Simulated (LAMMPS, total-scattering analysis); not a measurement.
**Mg10Si90: run and scatter**

Aim: the structure of Mg10Si90 at 300 K, and the X-ray and neutron patterns it would give.

Method: classical molecular dynamics (LAMMPS) with the MEAM Al-Si-Mg-Cu-Fe potential (Jelinek et al., Phys. Rev. B 85, 245102 (2012)). Composition: Mg 10.0, Si 90.0 atom %; 400 atoms.

## The run

The step of 2 fs has to resolve the fastest vibration, that of the lightest atoms and stiffest bonds. The random start is relaxed with capped moves and melted at fixed volume, so that it is forgotten as far as a few ps allow.

The input, in.lmp:

```
# melt and quench of Mg10Si90
units metal
atom_style atomic
boundary p p p
region box block 0 19.5711 0 19.5711 0 19.5711
create_box 2 box
mass 1 24.3050   # Mg
mass 2 28.0850   # Si
create_atoms 1 random 40 6073 NULL overlap 1.91 maxtry 2000
create_atoms 2 random 360 6080 NULL overlap 1.91 maxtry 2000
pair_style meam
pair_coeff * * library.meam AlS SiS MgS CuS FeS AlSiMgCuFe.meam MgS SiS
neigh_modify delay 0 every 1 check yes
thermo_style custom step time temp pe press density
thermo_modify norm yes
timestep 0.002
thermo 100
minimize 1e-4 1e-4 200 2000
reset_timestep 0
velocity all create 2280 6074 mom yes dist gaussian
fix lim all nve/limit 0.05
fix lan all langevin 2280 2280 0.2 6075 zero yes
thermo 500
run 1000 post no
unfix lim
unfix lan
thermo 1333
fix md all nvt temp 2280 2280 0.2
run 4000 post no
unfix md
thermo 1980
fix md all npt temp 2280 300 0.2 iso 0 0 2
run 9900 post no
unfix md
thermo 1250
fix md all npt temp 300 300 0.2 iso 0 0 2
run 2500 post no
unfix md
print "== production at 300 K"
dump d all custom 200 s0.traj id type xu yu zu
dump_modify d sort id format float %.3f
thermo 100
fix md all npt temp 300 300 0.2 iso 0 0 2
run 4000 post no
unfix md
undump d
```

```console
$ lmp -in in.lmp -log none -nocite
```

```text
[a thinned log: between the lines shown up to 5 are left out unmarked, longer gaps are marked]
LAMMPS (22 Jul 2025 - Update 4)
Created orthogonal box = (0 0 0) to (19.5711 19.5711 19.5711)
Created 40 atoms
Created 360 atoms
   Step          Time           Temp          PotEng         Press         Density
         0   0              0             -1.0434484      773810.84      2.4550874
        58   0.116          0             -3.8685789      34957.665      2.4550874
Loop time of 0.177595 s on 1 MPI rank(s) for 58 steps with 400 atoms
Minimization stats:
  Stopping criterion = energy tolerance
  Energy initial, next-to-last, final =
     -1.04344843622297  -3.86821231154847  -3.86857891588557
  Force two-norm initial, final = 452.02498 8.5287069
  Iterations, force evaluations = 58 89
       500   1              2063.9603     -3.6815833      80134.41       2.4550874
      1000   2              2036.4916     -3.6685739      75806.722      2.4550874
      5000   10             2394.4577     -3.6455214      94626.541      2.4550874
      5940   11.88          2118.4417     -3.5743509      1554.351       1.980879
     13860   27.72          513.92731     -3.9157243      1110.8113      2.2709564
     14900   29.8           323.45009     -3.9508375     -345.32446      2.2774055
     17400   34.8           279.81799     -3.9582603     -527.90318      2.2906168
Loop time of 4.60572 s on 1 MPI rank(s) for 2500 steps with 400 atoms
== production at 300 K (one thermo line in eight is kept)
   Step          Time           Temp          PotEng         Press         Density
     17400   34.8           279.81799     -3.9582603     -527.90318      2.2906168
     18200   36.4           280.89179     -3.9551231     -4755.3301      2.279197
     19000   38             271.18246     -3.9598036      542.86952      2.2909757
     19800   39.6           311.15814     -3.9586705      1667.6489      2.2911105
     20600   41.2           306.63938     -3.9622573     -159.04386      2.2953474
     21400   42.8           291.08934     -3.9601954     -1159.0638      2.2861717
Loop time of 7.37179 s on 1 MPI rank(s) for 4000 steps with 400 atoms
```

It took 40 s on 1 thread of Arm Neoverse V1, on a shared host, peak memory 0.1 GiB.

## Analysis

The totals are in Faber–Ziman form. Below 4 Å⁻¹ the partials are summed on the cell's own reciprocal vectors (from 0.31 Å⁻¹) and folded with a Gaussian of σ = 0.07 Å⁻¹; above it they are transforms of g(r) out to 10.0 Å, tapered over the last 40 %. X-rays take neutral-atom form factors, neutrons coherent lengths (Mg 5.375, Si 4.15071 fm). G(r) = 4πrρ₀[g(r) − 1] carries the resolution of a Lorch-windowed transform up to 18 Å⁻¹. The patterns are simulated, not measured. The potential was fitted to crystals; liquid densities are rough. It is averaged over 21 frames.

```
T (K)  state  density (g/cm³)  first clear X-ray maximum (Å⁻¹)  its height (X-ray)  first clear neutron maximum (Å⁻¹)  its height (neutron)  Si–Si (Å)  Si around Si  Mg–Si (Å)      held  D over the elements, rough (10⁻⁹ m²/s)
  300  rigid            2.289                             3.10                1.61                               3.08                  1.61       2.55          5.74       2.99  pressure                                       -
```

X-ray S(Q):

```
Q (Å⁻¹)  300 K
    0.8   0.08
    1.1   0.10
    1.4   0.10
    1.7   0.24
    2.0   0.67
    2.3   1.06
    2.6   1.21
    2.9   1.44
    3.2   1.56
    3.5   1.13
    3.8   0.67
    4.1   0.59
    4.4   0.74
    4.7   0.99
    5.0   1.20
    5.3   1.26
    5.6   1.16
    5.9   1.01
    6.2   0.89
    6.5   0.83
    6.8   0.88
    7.1   0.99
    7.4   1.07
    7.7   1.11
    8.0   1.09
    8.3   1.03
    8.6   0.96
    8.9   0.92
```

At 300 K the maxima of S(Q), Q in Å⁻¹ (height), are X-ray: 3.10 (1.61), 5.25 (1.26), 7.75 (1.11), 10.16 (1.06); neutron: 3.08 (1.61), 5.19 (1.24), 7.71 (1.09), 10.17 (1.05). Its shells:

```
 pair  first peak (Å)  g there  first minimum (Å)  g there                    neighbours  X-ray weight (f = Z)  neutron weight
Si–Si            2.55      3.7               3.12     0.43                           5.7                  0.83            0.76
Mg–Si            2.99      3.1               3.56     0.45  8.1 Si per Mg, 0.9 Mg per Si                  0.16            0.22
Mg–Mg            5.16      2.5               6.46     0.40                           5.7                  0.01            0.02
```

Bonded neighbours (only these pairs count: cutoffs Mg–Si 3.56 Å, Si–Si 3.12 Å): Mg: 5 2.8 %, 6 8.3 %, 7 25 %, 8 26 %, 9 22 %, 10 13 %, 11 3.5 %; Si: 4 0.6 %, 5 12 %, 6 34 %, 7 32 %, 8 17 %, 9 4.2 %. For Mg–Si and Si–Si g doesn't fall to zero at the cutoff, so those shares hang on where it is put. Bond angles peak at 58°. These counts come from 15 frames.

The tapered transform alone would put 1.59 at the X-ray maximum of 3.10 Å⁻¹, where the reciprocal vectors give 1.61; the two routes agree.

**Reading.** The first Si–Si shell holds 5.7 Si at 2.55 Å, with no empty gap behind it. The first Mg–Si shell holds 8.1 Si at 2.99 Å, with no empty gap behind it. 6.8 neighbours are too few for dense packing (12 or so) and too many for a covalent network: with the low main peak of S(Q) (height 1.61) this points to surviving directional bonding, though the count itself follows the cutoff. The quench is many orders of magnitude faster than melt spinning, so the glass is little relaxed, and a real sample of this composition would mostly crystallise.

[Logs are printed without paths, hosts, clocks, repeated set-up lines and the standing remarks that a program may print on its own settings, such as how far it seeks lower states.]
